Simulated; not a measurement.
# NaFeO2: parallel and opposed starts, part 2 of 2

A self-consistent run ends on one state, which hangs on the start. Several orders of NaFeO2 are therefore started and their energies compared.

Plane-wave spin-polarised DFT; first run at PBE with U = 4.5 eV on Fe d; each input names its own settings.

So far, largest site moment (μB): step 2 (run 1 (ferro +)) 3.90; step 3 (start 2: antiferro q=(0,1/2,1/2) +−) 3.84; step 4 (run 3 (antiferro q=(0,0,1/2) +−)) 3.84.

The database entry behind the starting cell differs from later determinations by our own check (an axis about 1.0 % short against later determinations), so it need not match the best structure at ambient conditions.

In doubt: couplings from runs with rigid moments are approximate, which bears on exchange couplings and what follows from them.

**5. Order 4, typed as antiferro q=(1/2,1/2,1/2) +−**

Level of this step: PBE with U = 4.5 eV on Fe d; plane-wave spin-polarised DFT, collinear, default PAW files, self-consistent single point.

To compare like with like, the orbital state of the lowest run so far is carried over.

This order needs a doubled cell of 8 atoms.

This run holds the same structure in another cell (a 5.590 → 11.180 Å, b 5.590 → 10.765 Å, c 11.180 → 10.765 Å, α 31.3 → 16.1°, β 31.3 → 15.7°, γ 31.3 → 15.7°).

The input, input.yaml:

```yaml
crystal:
  lattice:
    - [3.0187377444, 1.7428690492, 10.622712926]
    - [0.0, 1.7428690492, 10.622712926]
    - [1.5093688722, -0.8714345247, 10.622712926]
  atoms:
    - { symbol: Na, position: [0.0, 0.0, 0.0] }
    - { symbol: Na, position: [0.5, 0.0, 0.0] }
    - { symbol: Fe, position: [0.75, 0.5, 0.5], spin: 4.0 }
    - { symbol: Fe, position: [0.25, 0.5, 0.5], spin: -4.0 }
    - { symbol: O, position: [0.611, 0.778, 0.778] }
    - { symbol: O, position: [0.111, 0.778, 0.778] }
    - { symbol: O, position: [0.889, 0.222, 0.222] }
    - { symbol: O, position: [0.389, 0.222, 0.222] }
magnetization:
  spin_polarized: true
kpoints:
  mp_grid: { grid: [5, 10, 10] }
hamiltonian:
  xc: pbe
  hubbard:
    occupation_matrices:
      a1_more:
        matrix:
          - [0.9954, 0.0, -0.0001, -0.0002, 0.0]
          - [0.0, 0.9913, 0.0, 0.0, 0.0049]
          - [-0.0001, 0.0, 0.9937, 0.0037, 0.0]
          - [-0.0002, 0.0, 0.0037, 0.9943, 0.0]
          - [0.0, 0.0049, 0.0, 0.0, 0.9936]
      a1_less:
        matrix:
          - [0.1038, 0.0, 0.0052, 0.0081, 0.0]
          - [0.0, 0.2205, 0.0, 0.0, -0.0926]
          - [0.0052, 0.0, 0.1971, -0.099, 0.0]
          - [0.0081, 0.0, -0.099, 0.1698, 0.0]
          - [0.0, -0.0926, 0.0, 0.0, 0.1818]
    sites:
      - { site: 2, l: d, u_eff: 4.5, starting_ns: [{ spin: up, occupation_matrix: a1_more }, { spin: down, occupation_matrix: a1_less }] }
      - { site: 3, l: d, u_eff: 4.5, starting_ns: [{ spin: up, occupation_matrix: a1_less }, { spin: down, occupation_matrix: a1_more }] }
scf:
  occupations: { method: fermi_dirac, width: 0.05 }
  lower_state_search: "off"
checkpoint:
  write: ground.run
  compress: false
  write_wavefunctions: false
  write_every: 100000
```

Command:

```
$ dft run input.yaml --threads 2 --pin off --max-ram 5120MiB --backend cpu --events-out ev --progress --plain --runs-dir out
```

Numbers of over 12 decimals in the logs are rounded to 6 here.

The log of the run:

```text
[...]
Crystal: 8 atoms, lattice volume = 83.833 Å³
Basis set: ecut = 420 eV, 1589 PW (Γ), FFT grids on a1−a3, a2−a3, a3
Bands: 50, of which v1, the nominal top of the filled ones, is band 37 counted from 1 (36 counted from 0)
Symmetry: 4 space group operations
k-points: 141 of 500
[...]
Starting moments: Σ|m| = 8 μB on 2 of 8 sites
[...]
Free energy (F): -14199.445282 eV
[...]
Internal energy: -14199.445282 eV  (E = F + TS)
E sigma→0 (E₀):  -14199.445282 eV
Entropy (-TS):   -0.000000 eV (-0.000 meV/atom)
Fermi energy:    10.777396 eV
[...]
--- Specified on-site occupations, and those of the state reported ---
  electrons in the specified blocks: 11.6826 specified, 11.6205 found
[...]
Occupation matrices written to <dir>
[key lines of the parts left out:]
SCF converged after 13 iterations
Magnetization: 0.0000 μB (37.0000 up, 37.0000 down)
```

Elapsed: 53 s, on 2 threads of Arm Neoverse N1, shared host; peak memory 1 GiB.

The run ends antiferromagnetic, with moments up to 3.90 μB, 0.416 meV an atom below the first run in free energy.

**6. Start 5: antiferro q=(0,1/2,1/2) +−**

An open shell under U can end in several orbital states, so this order is run again from the occupation matrices of the lowest run so far.

input.yaml, the sections that differ from step 5:

```yaml
crystal:
  lattice:
    - [1.5093688722, 0.8714345246, 5.311356463]
    - [-3.0187377444, 1.7428690492, 10.622712926]
    - [-1.5093688722, -0.8714345247, 10.622712926]
  atoms:
    - { symbol: Na, position: [0.0, 0.0, 0.0] }
    - { symbol: Na, position: [0.0, 0.5, 0.0] }
    - { symbol: Fe, position: [0.5, 0.0, 0.5], spin: 4.0 }
    - { symbol: Fe, position: [0.5, 0.5, 0.5], spin: -4.0 }
    - { symbol: O, position: [0.778, 0.0, 0.778] }
    - { symbol: O, position: [0.778, 0.5, 0.778] }
    - { symbol: O, position: [0.222, 0.0, 0.222] }
    - { symbol: O, position: [0.222, 0.5, 0.222] }
kpoints:
  mp_grid: { grid: [10, 5, 10] }
# magnetization, hamiltonian, scf, checkpoint: as in step 5
```

The log of the run:

```text
[...]
Crystal: 8 atoms, lattice volume = 83.833 Å³
Basis set: ecut = 420 eV, 1631 PW (Γ), FFT grids on a1, a2−a3, −2a1+a3
Bands: 50, of which v1, the nominal top of the filled ones, is band 37 counted from 1 (36 counted from 0)
Symmetry: 2 space group operations
k-points: 252 of 500
[...]
Starting moments: Σ|m| = 8 μB on 2 of 8 sites
[...]
Free energy (F): -14199.645413 eV
[...]
Internal energy: -14199.645413 eV  (E = F + TS)
E sigma→0 (E₀):  -14199.645413 eV
Entropy (-TS):   -0.000000 eV (-0.000 meV/atom)
Fermi energy:    10.826423 eV
[...]
--- Specified on-site occupations, and those of the state reported ---
  electrons in the specified blocks: 11.6826 specified, 11.6824 found
[...]
Occupation matrices written to <dir>
[key lines of the parts left out:]
SCF converged after 16 iterations
Magnetization: 0.0000 μB (37.0000 up, 37.0000 down)
```

Run time: 87 s. Hardware: 2 threads; peak memory 1.6 GiB.

The run ends antiferromagnetic, with moments up to 3.84 μB, 25.4 meV an atom below the first run in free energy.

It ends on the same state as the earlier run of this order.

**7. Start 6: ferro +**

The same order again, its shells started from the orbital state of the lowest run.

The input, input.yaml:

```yaml
crystal:
  lattice:
    - [1.5093688722, 0.8714345246, 5.311356463]
    - [-1.5093688722, 0.8714345246, 5.311356463]
    - [0.0, -1.7428690493, 5.311356463]
  atoms:
    - { symbol: Na, position: [0.0, 0.0, 0.0] }
    - { symbol: Fe, position: [0.5, 0.5, 0.5], spin: 4.0 }
    - { symbol: O, position: [0.778, 0.778, 0.778] }
    - { symbol: O, position: [0.222, 0.222, 0.222] }
magnetization:
  spin_polarized: true
kpoints:
  mp_grid: { grid: [10, 10, 10] }
hamiltonian:
  xc: pbe
  hubbard:
    occupation_matrices:
      a1_more:
        matrix:
          - [0.9954, 0.0, -0.0001, -0.0002, 0.0]
          - [0.0, 0.9913, 0.0, 0.0, 0.0049]
          - [-0.0001, 0.0, 0.9937, 0.0037, 0.0]
          - [-0.0002, 0.0, 0.0037, 0.9943, 0.0]
          - [0.0, 0.0049, 0.0, 0.0, 0.9936]
      a1_less:
        matrix:
          - [0.1038, 0.0, 0.0052, 0.0081, 0.0]
          - [0.0, 0.2205, 0.0, 0.0, -0.0926]
          - [0.0052, 0.0, 0.1971, -0.099, 0.0]
          - [0.0081, 0.0, -0.099, 0.1698, 0.0]
          - [0.0, -0.0926, 0.0, 0.0, 0.1818]
    sites:
      - { site: 1, l: d, u_eff: 4.5, starting_ns: [{ spin: up, occupation_matrix: a1_more }, { spin: down, occupation_matrix: a1_less }] }
scf:
  occupations: { method: fermi_dirac, width: 0.05 }
  lower_state_search: "off"
checkpoint:
  write: ground.run
  compress: false
  write_wavefunctions: false
  write_every: 100000
```

The log of the run:

```text
[...]
Crystal: 4 atoms, lattice volume = 41.917 Å³
Basis set: ecut = 420 eV, 803 PW (Γ), FFT grids on a1−a3, a2−a3, a3
Bands: 25, of which v1, the nominal top of the filled ones, is band 19 counted from 1 (18 counted from 0)
Symmetry: 4 space group operations
k-points: 282 of 1000
[...]
Starting moments: Σ|m| = 4 μB on 1 of 4 sites
[...]
Free energy (F): -7099.720976 eV
[...]
Internal energy: -7099.720976 eV  (E = F + TS)
E sigma→0 (E₀):  -7099.720976 eV
Entropy (-TS):   -0.000000 eV (-0.000 meV/atom)
Fermi energy:    10.773903 eV
[...]
--- Specified on-site occupations, and those of the state reported ---
  electrons in the specified blocks: 5.8413 specified, 5.8099 found
[...]
Occupation matrices written to <dir>
[key lines of the parts left out:]
SCF converged after 14 iterations
Magnetization: 5.0000 μB (21.0000 up, 16.0000 down)
```

It took 43 s on 2 threads; peak memory 0.72 GiB.

The run ends ferromagnetic, with moments up to 3.90 μB.

It ends on the same state as the earlier run of this order.

**8. Energies of the orders**

Lowest of the starts tried; no proof of the ground state. Ranking, by row:

| typed order | final state | order kept | energy over the lowest (meV an atom) | energy (meV a magnetic atom) | largest moment (μB) | net moment (μB a cell) | atoms |
| --- | --- | --- | --- | --- | --- | --- | --- |
| antiferro q=(0,0,1/2) +- | antiferromagnetic | yes | 0 | 0 | 3.839 | 0 | 8 |
| antiferro q=(0,1/2,1/2) +- | antiferromagnetic | yes | 0.202 | 0.808 | 3.839 | 0 | 8 |
| antiferro q=(1/2,1/2,1/2) +- | antiferromagnetic | yes | 25.22 | 100.9 | 3.896 | 0 | 8 |
| ferro + | ferromagnetic | yes | 25.63 | 102.5 | 3.897 | 5 | 4 |

**9. Do the couplings give these energies?**

Couplings from a run on the lowest state (rigid moments), the nearest shells, then any above a tenth of the largest J:

| pair | distance (Å) | mean J (meV) | range within the shell (meV) |
| --- | --- | --- | --- |
| Fe–Fe | 3.02 | -17.6 | 0.48 |
| Fe–Fe | 5.23 | -0.637 | 0.13 |
| Fe–Fe | 5.59 | -0.0171 | 0 |
| Fe–Fe | 6.04 | -1.02 | 0.069 |
| Fe–Fe | 6.35 | -0.109 | 0 |
| Fe–Fe | 7.03 | -0.0369 | 0 |
| Fe–Fe | 7.99 | 0.00135 | 0.034 |
| Fe–Fe | 8.23 | -0.00732 | 0 |

With E = −Σ J e·e over ordered pairs, summed pair by pair out to 11.58 Å, the orders cost (meV a magnetic atom):

| typed order | self-consistent | from the couplings |
| --- | --- | --- |
| antiferro q=(0,0,1/2) +- | 0.0 | 0.0 |
| antiferro q=(0,1/2,1/2) +- | 0.8 | 3.3 |
| antiferro q=(1/2,1/2,1/2) +- | 100.9 | 146.7 |
| ferro + | 102.5 | 149.3 |

**10. Outcome**

| Item | Value |
| --- | --- |
| lowest state found | antiferromagnetic (typed antiferro q=(0,0,1/2) +−) |
| largest site moment in that state | 3.84 μB |
| net moment a cell in that state | 0 μB |
| next state | antiferromagnetic, 0.808 meV a magnetic atom higher |

In words: Of the runs that finished, the antiferromagnetic state from the start «antiferro q=(0,0,1/2) +−» lies lowest, with moments up to 3.84 μB, 0.81 meV a magnetic atom below the next, another antiferromagnetic state. The two lowest states lie so close that the mesh, the functional or spin–orbit coupling could swap them. The moments on Fe change by no more than 2 % between the orders, so they keep their size. A coupling run on the lowest state with moments reads a negative rotation (-38 meV a cell at q = (0.14, -0.14, 0.00) of its cell, a point of a coarse mesh), so another order, collinear or not, may lie lower; for orders in the ranking the self-consistent energies outweigh this reading. The couplings rank the orders as the self-consistent runs do; the largest miss is 46.8 meV, on an order at 103 meV.

To bear in mind: Only 4 distinct end states were reached, which is no proof of the ground state: further patterns and wavevectors are not in the ranking. The cell is a database entry; whether it is the phase that this substance takes at low temperature was not checked, so the results belong to this structure alone. The program's own search for lower states was off in the run that this rests on.

[Logs and program files are shortened in this print: banners, set-up blocks, solver, clock and traceback lines can be left out without a mark of their own.]

[Logs are printed without paths, hosts, clocks, repeated set-up lines and the standing remarks that a program may print on its own settings, such as how far it seeks lower states.]

[Hosts, paths, dates, database ids (printed as entryN), source tags and the programs' standing remarks are cut or masked in the printed files.]

[Where a cell is said to come from a database of computed structures, the database is the Materials Project.]
